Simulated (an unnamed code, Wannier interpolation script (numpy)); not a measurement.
# Spin Hall response of CoReGe

Wanted: a Wannier model of CoReGe with spin–orbit coupling and its spin Hall conductivity.

Main program and level: unnamed code; PBEsol, plane waves, spinors with spin–orbit coupling; Wannier interpolation.

### Step 1. The structure

Symmetry: P6_3/mmc, No. 194, hexagonal system. The conventional cell has a = 4.199 Å, b = 4.199 Å, c = 5.280 Å, α = 90.00°, β = 90.00°, γ = 120.00°. Re has 2 Re at 2.64 Å and 6 Co at 2.76 Å and 6 Ge at 2.76 Å nearest. Nearest to Co lie 5 Ge at 2.42 to 2.64 Å and 6 Re at 2.76 Å. Nearest to Ge lie 5 Co at 2.42 to 2.64 Å and 6 Re at 2.76 Å. invented: MnCoGe (P6_3/mmc) with Re for Mn. Farther neighbours are not listed.

Invented: MnCoGe (P6_3/mmc) with Re for Mn.

 

### Step 2. SCF on spinors

Without spin–orbit coupling the anomalous Hall conductivity of a collinear magnet vanishes, so the run uses two-component states. It also sets the energy scale for the windows of the Wannier step. With the coupling on, the direction of the moments lowers the symmetry and decides which components may be finite. A path through the zone is solved too, as a test for the model.

Starting order: parallel moments, majority spin along (0.00, 0.00, 1.00).

File input.yaml:

```yaml
crystal:
  lattice:
    - [4.199081, 0.0, 0.0]
    - [-2.09954, 3.63651, 0.0]
    - [0.0, 0.0, 5.279598]
  atoms:
    - { symbol: Re, position: [0.0, 0.0, 0.0] }
    - { symbol: Re, position: [0.0, 0.0, 0.5] }
    - { symbol: Co, position: [0.33333333, 0.66666667, 0.75], spin: 2.0, spin_axis: [0.0, 0.0, 1.0] }
    - { symbol: Co, position: [0.66666667, 0.33333333, 0.25], spin: 2.0, spin_axis: [0.0, 0.0, 1.0] }
    - { symbol: Ge, position: [0.66666667, 0.33333333, 0.75] }
    - { symbol: Ge, position: [0.33333333, 0.66666667, 0.25] }
kpoints:
  mp_grid: { grid: [5, 5, 3] }
  band_path:
    path:
      - [0.0, 0.0, 0.0]
      - [0.5000000571, 3.3e-09, 0.0]
      - [0.3333333714, 0.3333332985, 0.0]
      - [0.0, 0.0, 0.0]
      - [0.0, 0.0, 0.5]
      - [0.5000000571, 3.3e-09, 0.5]
    npoints: 15
scf:
  occupations: { method: fermi_dirac, width: 0.05 }
  n_extra_bands: 50
  max_iter: 120
hamiltonian:
  xc: pbesol
  pseudopotentials: { kind: nc_fr }
magnetization:
  noncollinear: true
  spin_orbit: true
basis:
  ecutwfc: 910.0
output:
  write_bands: true
  eigenvalues: true
checkpoint:
  write: ck
```

Launch:

```console
$ dft run input.yaml --threads 4 --pin off --max-ram 18432MiB --backend cpu --events-out ev --progress --plain --runs-dir out
```

Numbers of over 12 decimals in the logs are rounded to 6 here.

What it wrote:

```text
Warning: basis.ecutwfc = 910 eV is below the records' recommended 1306.14654 eV, and the density's cutoff is lower with it unless basis.ecutrho_ratio is high enough to keep the records' density cutoff: compare with a run at a higher cutoff
scf.n_extra_bands = 50 over 92 filled bands (N_el = 92.0): the run solves 142 bands
Engine: dft, aarch64-unknown-linux-gnu
Pseudopotentials: kind: nc_fr
Pseudopotential: Re, nc_fr, valence charge 15, recommended cutoff 979.609905 eV (normal), Re.nc_fr.paw (PseudoDojo's, or run here from an input of PseudoDojo's: the run reads no file of this project's for it)
Pseudopotential: Co, nc_fr, valence charge 17, recommended cutoff 1306.14654 eV (normal), Co.nc_fr.paw (PseudoDojo's, or run here from an input of PseudoDojo's: the run reads no file of this project's for it)
Pseudopotential: Ge, nc_fr, valence charge 14, recommended cutoff 1061.244064 eV (normal), Ge.nc_fr.paw (PseudoDojo's, or run here from an input of PseudoDojo's: the run reads no file of this project's for it)
Functional definition: PBEsol
  exchange = pbesol_x
  correlation = pbesol_c
Crystal: 6 atoms, lattice volume = 80.619 Å³
Basis set: ecut = 910 eV, 5011 PW (Γ)
Bands: 142, of which v1, the nominal top of the filled ones, is band 92 counted from 1 (91 counted from 0)
Symmetry: 12 space group operations + 12 with time reversal
Magnetic group: BNS 194.270 (UNI 1500), of the structure as read, at distance tolerance 4.3e-5 Å
k-points: 10 of 75
Projection manifold: j_resolved (fully-relativistic pseudo-atomic orbitals)
Non-local potential: Re, projectors of the file, l = 0: 2, l = 1: 4, l = 2: 4, l = 3: 4
Non-local potential: Co, projectors of the file, l = 0: 2, l = 1: 4, l = 2: 4
Non-local potential: Ge, projectors of the file, l = 0: 2, l = 1: 4, l = 2: 4
Initial density: superposition of atomic densities (chi_scale 0.1, normalization cell)
Starting moments: Σ|m| = 4 μB on 2 of 6 sites
Initial wavefunctions: pseudopotential atomic-orbital guess
Functional: x = pbesol(κ = 0.804, μ = 0.123457), c = pbesol(β = 0.046)
SCF iter   1: F=—  HF=-17901.442229 eV  |F-HF|=—  |Δ(HF+E_count)|=         —  Δρ=1.70e-1  dr2=2.60e1  dr2_m=5.37e0  ethr=3.10e-3  |M|=1.49e0 ∫|m|=1.62e0 μB  |m|>n=0.0e0 m-floor=0.0e0 τ_xc=0.0e0 mc-row=0.0e0  β_m=0.30  ⟨swp⟩=6.5  Hψ=7211  notcnv=0  defer=285
preconditioner: auto → Kerker (q_TF=auto, 2.789 Å⁻¹)  [metal: Δε(μ)=0.017 eV  Ē_g=19.023 eV  σ=0.050 eV  W_gap=0.08  n_scr=22 (ndim 8)  ℏωp=32.0 eV  f_vac=0.000  D(μ)=5.12/eV (n_scr^D=52)]
spin=Noncollinear: Kerker preconditioning applied to the charge; magnetization (m_x, m_y, m_z) channels mix plain (no charge-response kernel on spin).
SCF iter   2: F=—  HF=-17899.656152 eV  |F-HF|=—  |Δ(HF+E_count)|=    1.79e0  Δρ=9.45e-2  dr2=5.11e0  dr2_m=1.23e0  ethr=3.10e-3  |M|=2.44e0 ∫|m|=2.63e0 μB  |m|>n=0.0e0 m-floor=0.0e0 τ_xc=5.5e-4 mc-row=0.0e0  β_m=0.30  ⟨swp⟩=2.8  Hψ=2412  notcnv=0  defer=376
SCF iter   3: F=—  HF=-17899.262485 eV  |F-HF|=—  |Δ(HF+E_count)|=   3.94e-1  Δρ=7.77e-2  dr2=1.53e0  dr2_m=1.12e0  ethr=3.10e-3  |M|=1.95e0 ∫|m|=2.12e0 μB  |m|>n=0.0e0 m-floor=0.0e0 τ_xc=1.2e-3 mc-row=0.0e0  β_m=0.30  ⟨swp⟩=2.1  Hψ=2241  notcnv=0  defer=368
SCF iter   4: F=—  HF=-17899.125055 eV  |F-HF|=—  |Δ(HF+E_count)|=   1.37e-1  Δρ=5.07e-2  dr2=2.76e0  dr2_m=3.15e-1  ethr=1.66e-3  |M|=2.39e0 ∫|m|=2.55e0 μB  |m|>n=0.0e0 m-floor=0.0e0 τ_xc=1.4e-3 mc-row=0.0e0  β_m=1.00  ⟨swp⟩=3.0  Hψ=2165  notcnv=0  defer=368
SCF iter   5: F=—  HF=-17899.019129 eV  |F-HF|=—  |Δ(HF+E_count)|=   1.06e-1  Δρ=2.77e-2  dr2=2.01e-1  dr2_m=1.42e-1  ethr=1.66e-3  |M|=2.00e0 ∫|m|=2.17e0 μB  |m|>n=0.0e0 m-floor=0.0e0 τ_xc=2.3e-3 mc-row=0.0e0  β_m=0.30  ⟨swp⟩=2.0  Hψ=2209  notcnv=0  defer=368
SCF iter   6: F=—  HF=-17899.005314 eV  |F-HF|=—  |Δ(HF+E_count)|=   1.38e-2  Δρ=2.08e-2  dr2=1.14e-2  dr2_m=7.97e-2  ethr=2.19e-4  |M|=2.00e0 ∫|m|=2.17e0 μB  |m|>n=0.0e0 m-floor=0.0e0 τ_xc=2.5e-3 mc-row=0.0e0  β_m=0.30  ⟨swp⟩=2.0  Hψ=1863  notcnv=0  defer=368
Mixer restart at iter 6: flushing history
spin-set hold released at iteration 6 (site moments contracting): the magnetisation degrees of freedom join the quasi-Newton model from the next iteration; the mixer history was flushed
SCF iter   7: F=—  HF=-17899.013307 eV  |F-HF|=—  |Δ(HF+E_count)|=   7.99e-3  Δρ=1.93e-2  dr2=1.11e-2  dr2_m=6.92e-2  ethr=1.24e-5  |M|=1.94e0 ∫|m|=2.09e0 μB  |m|>n=0.0e0 m-floor=0.0e0 τ_xc=2.8e-3 mc-row=0.0e0  β_m=0.65  ⟨swp⟩=2.0  Hψ=1763  notcnv=0  defer=368
SCF iter   8: F=—  HF=-17899.028448 eV  |F-HF|=—  |Δ(HF+E_count)|=   1.51e-2  Δρ=1.31e-2  dr2=3.83e-2  dr2_m=3.16e-2  ethr=1.21e-5  |M|=1.88e0 ∫|m|=2.02e0 μB  |m|>n=0.0e0 m-floor=0.0e0 τ_xc=3.0e-3 mc-row=0.0e0  β_m=0.34  ⟨swp⟩=2.0  Hψ=1635  notcnv=0  defer=368
SCF iter   9: F=—  HF=-17899.036705 eV  |F-HF|=—  |Δ(HF+E_count)|=   8.26e-3  Δρ=9.10e-3  dr2=9.45e-5  dr2_m=1.53e-2  ethr=1.21e-5  |M|=1.72e0 ∫|m|=1.84e0 μB  |m|>n=0.0e0 m-floor=0.0e0 τ_xc=3.1e-3 mc-row=0.0e0  β_m=0.91  ⟨swp⟩=2.0  Hψ=1566  notcnv=0  defer=368
[...]
SCF iter  11: F=—  HF=-17899.050120 eV  |F-HF|=—  |Δ(HF+E_count)|=   2.96e-3  Δρ=2.07e-3  dr2=2.38e-5  dr2_m=7.97e-4  ethr=1.03e-7  |M|=1.08e0 ∫|m|=1.15e0 μB  |m|>n=0.0e0 m-floor=0.0e0 τ_xc=1.8e-3 mc-row=0.0e0  β_m=0.50  ⟨swp⟩=3.2  Hψ=2980  notcnv=0  defer=370
SCF iter  12: F=—  HF=-17899.053599 eV  |F-HF|=—  |Δ(HF+E_count)|=   3.48e-3  Δρ=1.38e-3  dr2=5.08e-5  dr2_m=3.66e-4  ethr=2.59e-8  |M|=6.24e-1 ∫|m|=6.64e-1 μB  |m|>n=0.0e0 m-floor=0.0e0 τ_xc=7.1e-4 mc-row=0.0e0  β_m=0.80  ⟨swp⟩=5.1  Hψ=3587  notcnv=0  defer=368
SCF iter  13: F=—  HF=-17899.055759 eV  |F-HF|=—  |Δ(HF+E_count)|=   2.16e-3  Δρ=1.29e-3  dr2=1.72e-3  dr2_m=3.09e-4  ethr=2.59e-8  |M|=7.49e-3 ∫|m|=1.85e-2 μB  |m|>n=0.0e0 m-floor=0.0e0 τ_xc=1.4e-5 mc-row=0.0e0  β_m=0.95  ⟨swp⟩=5.1  Hψ=3725  notcnv=0  defer=368  recentre
SCF iter  14: F=—  HF=-17899.055749 eV  |F-HF|=—  |Δ(HF+E_count)|=   1.00e-5  Δρ=7.19e-4  dr2=5.06e-4  dr2_m=9.82e-5  ethr=2.59e-8  |M|=1.13e-2 ∫|m|=1.61e-2 μB  |m|>n=0.0e0 m-floor=0.0e0 τ_xc=3.7e-6 mc-row=0.0e0  β_m=0.98  ⟨swp⟩=2.6  Hψ=2287  notcnv=0  defer=368
SCF iter  15: F=—  HF=-17899.055758 eV  |F-HF|=—  |Δ(HF+E_count)|=   9.19e-6  Δρ=2.65e-4  dr2=3.57e-5  dr2_m=2.96e-6  ethr=2.59e-8  |M|=3.33e-3 ∫|m|=4.69e-3 μB  |m|>n=0.0e0 m-floor=0.0e0 τ_xc=3.8e-7 mc-row=0.0e0  β_m=0.95  ⟨swp⟩=2.3  Hψ=1984  notcnv=0  defer=368
SCF iter  16: F=—  HF=-17899.055755 eV  |F-HF|=—  |Δ(HF+E_count)|=   3.39e-6  Δρ=3.87e-5  dr2=2.99e-7  dr2_m=3.39e-7  ethr=2.59e-8  |M|=7.15e-3 ∫|m|=7.68e-3 μB  |m|>n=0.0e0 m-floor=0.0e0 τ_xc=1.8e-7 mc-row=0.0e0  β_m=0.94  ⟨swp⟩=2.0  Hψ=1802  notcnv=0  defer=368
SCF iter  17: F=—  HF=-17899.055755 eV  |F-HF|=—  |Δ(HF+E_count)|=   3.61e-7  Δρ=2.91e-5  dr2=9.42e-7  dr2_m=1.02e-7  ethr=1.09e-10  |M|=1.47e-3 ∫|m|=1.59e-3 μB  |m|>n=0.0e0 m-floor=0.0e0 τ_xc=1.4e-8 mc-row=0.0e0  β_m=0.94  ⟨swp⟩=13.3  Hψ=8362  notcnv=0
SCF iter  18: F=—  HF=-17899.055755 eV  |F-HF|=—  |Δ(HF+E_count)|=   3.50e-9  Δρ=2.28e-5  dr2=4.96e-7  dr2_m=2.70e-8  ethr=3.25e-10  |M|=1.44e-3 ∫|m|=1.54e-3 μB  |m|>n=0.0e0 m-floor=0.0e0 τ_xc=2.7e-9 mc-row=0.0e0  β_m=0.79  ⟨swp⟩=2.0  Hψ=1962  notcnv=0
SCF iter  19: F=—  HF=-17899.055755 eV  |F-HF|=—  |Δ(HF+E_count)|=   2.00e-8  Δρ=6.75e-6  dr2=5.03e-8  dr2_m=5.03e-9  ethr=1.09e-10  |M|=1.12e-3 ∫|m|=1.20e-3 μB  |m|>n=0.0e0 m-floor=0.0e0 τ_xc=1.7e-9 mc-row=0.0e0  β_m=0.87  ⟨swp⟩=2.0  Hψ=3010  notcnv=0
SCF iter  20: F=-17899.055755 eV  HF=-17899.055755 eV  |F-HF|=2.79e-9  |Δ(HF+E_count)|=   6.17e-9  Δρ=2.00e-6  dr2=3.07e-9  dr2_m=9.15e-11  ethr=5.46e-11  |M|=6.40e-5 ∫|m|=6.77e-5 μB  |m|>n=0.0e0 m-floor=0.0e0 τ_xc=7.7e-12 mc-row=0.0e0  ⟨swp⟩=3.1  Hψ=2544  notcnv=0
WARN: the starting moments were not kept: the SCF closed with an absolute magnetisation of 6.7e-5 μB, where they sum to 4 μB in size (2 sites). That is at most 0.1 of that sum. Measured as dr2_m measures the in/out step, that magnetisation stands 1.3e-9 eV from none, at or under the dr2_threshold of 1.0e-7 eV: it is no larger than a step whose dr2_m would equal this threshold. The system may hold no moment; this SCF  [...]
SCF 1 converged in 20 iterations: F = -17899.055755 eV  dr2 = 3.07e-9
NSCF: frozen V_eff on 76 k-points
SCF converged after 20 iterations
Magnetization: |M| = 0.0001 μB,  M = (+0.0000, -0.0000, -0.0001) μB
Absolute magnetization: 0.0001 μB (∫|m|)
  site 0: m = (+0.0000, +0.0000, -0.0000) μB, |m| = 0.0000 μB  (R = 1.09 Å)
  site 1: m = (-0.0000, -0.0000, -0.0000) μB, |m| = 0.0000 μB  (R = 1.09 Å)
  site 2: m = (+0.0000, -0.0000, -0.0000) μB, |m| = 0.0000 μB  (R = 1.00 Å)
  site 3: m = (-0.0000, +0.0000, -0.0000) μB, |m| = 0.0000 μB  (R = 1.00 Å)
  site 4: m = (-0.0000, -0.0000, +0.0000) μB, |m| = 0.0000 μB  (R = 1.00 Å)
  site 5: m = (+0.0000, +0.0000, +0.0000) μB, |m| = 0.0000 μB  (R = 1.00 Å)
Free energy (F): -17899.055755 eV
Harris-Foulkes:  -17899.055755 eV  (|F-HF|=2.79e-9)
Internal energy: -17898.988689 eV  (E = F + TS)
E sigma→0 (E₀):  -17899.022222 eV
Entropy (-TS):   -0.067067 eV (-11.178 meV/atom)
Fermi energy:    20.116364 eV
--- Per-component energies (eV) ---
  E_band       = -694.709120
  E_kinetic    = 8644.193330
  E_local      = -10985.990757  (includes V_loc(G=0)·N_el)
  E_nonlocal   = -3412.016596
  E_hartree    = 3841.655857
  E_xc         = -3629.660610
  E_vxc        = -2624.209695  (∫ρ·V_xc dr)
  E_ewald      = -12357.169913
  E_smearing   = -0.067067  (= −TS)
  E_closure    = -0.000000  (closes the sum)
  Σ components = -17899.055755   (vs F -17899.055755, Δ=0.00e0)
--- Band table (eV; the first three rows and the last of 10) ---
  k-point 0: bands = [... 88 lower, 20.5168, 20.5168, 20.6014, 20.6014, 21.6100, 21.6100, 21.8486, 21.8486, ... 46 higher]
  k-point 1: bands = [... 88 lower, 20.0730, 20.0730, 20.1579, 20.1579, 20.4280, 20.4280, 20.6476, 20.6476, ... 46 higher]
  k-point 2: bands = [... 88 lower, 19.9383, 19.9383, 20.4663, 20.4663, 21.2798, 21.2798, 21.6438, 21.6438, ... 46 higher]
  k-point 9: bands = [... 88 lower, 19.5505, 19.5505, 19.8193, 19.8193, 20.0718, 20.0718, 20.4137, 20.4137, ... 46 higher]
```

Wall time 4.3 min (4 threads of Arm Neoverse V1, shared host); peak memory 3.4 GiB.

Numbers from this step:

| Property | Result |
| --- | --- |
| Fermi energy | 20.12 eV |
| magnetization | 0 μB |

The spin moment about the atom, smooth weight 0.5 Å wide vanishes on all atoms.

The moments are lost.

The cutoff lies under the one recommended for these potentials, to save time; total energies need not be converged at it.

### Step 3. The Wannier set

Hall sums need up to millions of k-points, far too many to solve directly. Wannier functions carry the Hamiltonian from a coarse mesh to any point. States in the frozen window are kept exactly on the mesh, and the wide outer window gives the s and p orbitals states to project on.

Trial orbitals: Re 6s, Re 6p, Re 5d, Co 4s, Co 4p, Co 3d, Ge 4s and Ge 4p (88 spinor functions). The windows are counted from the Fermi energy of the run before: outer to 44.0 eV above it, frozen to 2.0 eV.

input.yaml, the sections that differ from step 2:

```yaml
kpoints:
  mp_grid: { grid: [5, 5, 3] }
checkpoint:
  read: ck
  post_process_only: true
output:
  wannier:
    kmesh: [3, 3, 3]
    projections:
      - { species: Re, l: s, shell: 6 }
      - { species: Re, l: p, shell: 6 }
      - { species: Re, l: d, shell: 5 }
      - { species: Co, l: s, shell: 4 }
      - { species: Co, l: p, shell: 4 }
      - { species: Co, l: d, shell: 3 }
      - { species: Ge, l: s, shell: 4 }
      - { species: Ge, l: p, shell: 4 }
    seedname: w
    disentanglement: { window: [7.27, 64.14], frozen_window: [7.27, 22.12] }
# crystal, scf, hamiltonian, magnetization, basis: as in step 2
```

What it wrote:

```text
[...]
Re: the file doesn't list 6p, so it is added from the neutral free atom
Co: the file doesn't list 4p, so it is added from the neutral free atom
[...]
Crystal: 6 atoms, lattice volume = 80.619 Å³
Basis set: ecut = 910 eV, 5011 PW (Γ)
Bands: 142, of which v1, the nominal top of the filled ones, is band 92 counted from 1 (91 counted from 0)
Symmetry: 12 space group operations + 12 with time reversal
[...]
k-points: 10 of 75
Projection manifold: j_resolved (fully-relativistic pseudo-atomic orbitals)
[...]
Stability of the state it starts from, as read at its close in the noncollinear treatment: not read negative (Ritz values of 1 − χ₀K, real part plus size of imaginary part, from 0.054 to 0.069, by its mixing steps under the symmetry group of the SCF that read it)
Starting moments: Σ|m| = 4 μB on 2 of 6 sites; this step starts from the density that it was given
[...]
NSCF: frozen V_eff on 10 k-points
SCF 1: post-processed at a frozen density
[...]
WARN: eigensolver did not converge (k=0): 4 band(s) unlocked after 20 sweeps at ethr=3.47e-12 eV (storage-precision floor; scheduled 1.00e-12 eV) (lowest unlocked band 138, counted from 0; max residual 5.25e-5 eV among the unlocked bands, 5.25e-5 eV over every band; other slots of this pass that fall short are told together in one closing line; warning suppressed until the next SCF loop or pass starts)
WARN: eigensolver did not converge in 2 slots of this pass, the one above among them; of largest residual over every band (k=5): 4 band(s) unlocked (lowest unlocked band 138, counted from 0; max residual 1.19e-3 eV among the unlocked bands, 1.19e-3 eV over every band); of lowest unlocked band (k=0): band 138
the Wannier pass solved 8 of the 27 points of its mesh, and has the states at the others by symmetry: states obtained by the crystal's operations at points that were solved too leave a residual of 8.33e-13 eV (read by the count's bands and the next), within 8.33e-6 eV
[...]
post-processed at a frozen density (a non-self-consistent diagonalisation pass)
Frozen density: held to its close (this run's Kohn–Sham map moves it by 1.016 times the closing residual that it is held to, a close tighter than 2.5e-8 e/Å³ being held as that figure; up to 4 times is held)
Magnetization: |M| = 0.0001 μB,  M = (+0.0000, +0.0000, -0.0001) μB
Absolute magnetization: 0.0001 μB (∫|m|)
  site 0: m = (+0.0000, -0.0000, -0.0000) μB, |m| = 0.0000 μB  (R = 1.09 Å)
  site 1: m = (-0.0000, +0.0000, -0.0000) μB, |m| = 0.0000 μB  (R = 1.09 Å)
  site 2: m = (+0.0000, +0.0000, -0.0000) μB, |m| = 0.0000 μB  (R = 1.00 Å)
  site 3: m = (-0.0000, -0.0000, -0.0000) μB, |m| = 0.0000 μB  (R = 1.00 Å)
  site 4: m = (-0.0000, -0.0000, +0.0000) μB, |m| = 0.0000 μB  (R = 1.00 Å)
  site 5: m = (+0.0000, +0.0000, +0.0000) μB, |m| = 0.0000 μB  (R = 1.00 Å)
Free energy (F): -17899.055755 eV
[...]
Internal energy: -17898.988689 eV  (E = F + TS)
E sigma→0 (E₀):  -17899.022222 eV
Entropy (-TS):   -0.067067 eV (-11.178 meV/atom)
Fermi energy:    20.116364 eV
[...]
--- Band table (eV; the first three rows and the last of 10) ---
  k-point 0: bands = [... 88 lower, 20.5168, 20.5168, 20.6014, 20.6014, 21.6100, 21.6100, 21.8486, 21.8486, ... 46 higher]
  k-point 1: bands = [... 88 lower, 20.0730, 20.0730, 20.1579, 20.1579, 20.4280, 20.4280, 20.6476, 20.6476, ... 46 higher]
  k-point 2: bands = [... 88 lower, 19.9383, 19.9383, 20.4663, 20.4663, 21.2798, 21.2798, 21.6438, 21.6438, ... 46 higher]
  k-point 9: bands = [... 88 lower, 19.5505, 19.5505, 19.8193, 19.8193, 20.0718, 20.0718, 20.4137, 20.4137, ... 46 higher]
```

Elapsed: 6 min, on 4 threads; peak memory 3.8 GiB; 23 min of CPU time.

The run warns that some states missed the solver's threshold; the test on the path below shows whether that reached the model.

The run wrote the overlaps, projections and energies for the next step.

(Part 1 of 2 ends here.)

[Logs and program files are shortened in this print: banners, set-up blocks, solver, clock and traceback lines can be left out without a mark of their own.]

[Logs are printed without paths, hosts, clocks, repeated set-up lines and the standing remarks that a program may print on its own settings, such as how far it seeks lower states.]

[Hosts, paths, dates, database ids (printed as entryN), source tags and the programs' standing remarks are cut or masked in the printed files.]

[Where a cell is said to come from a database of computed structures, the database is the Materials Project.]

[Lattice constants of own cells that a recipe calls measured were typed without a cited source.]
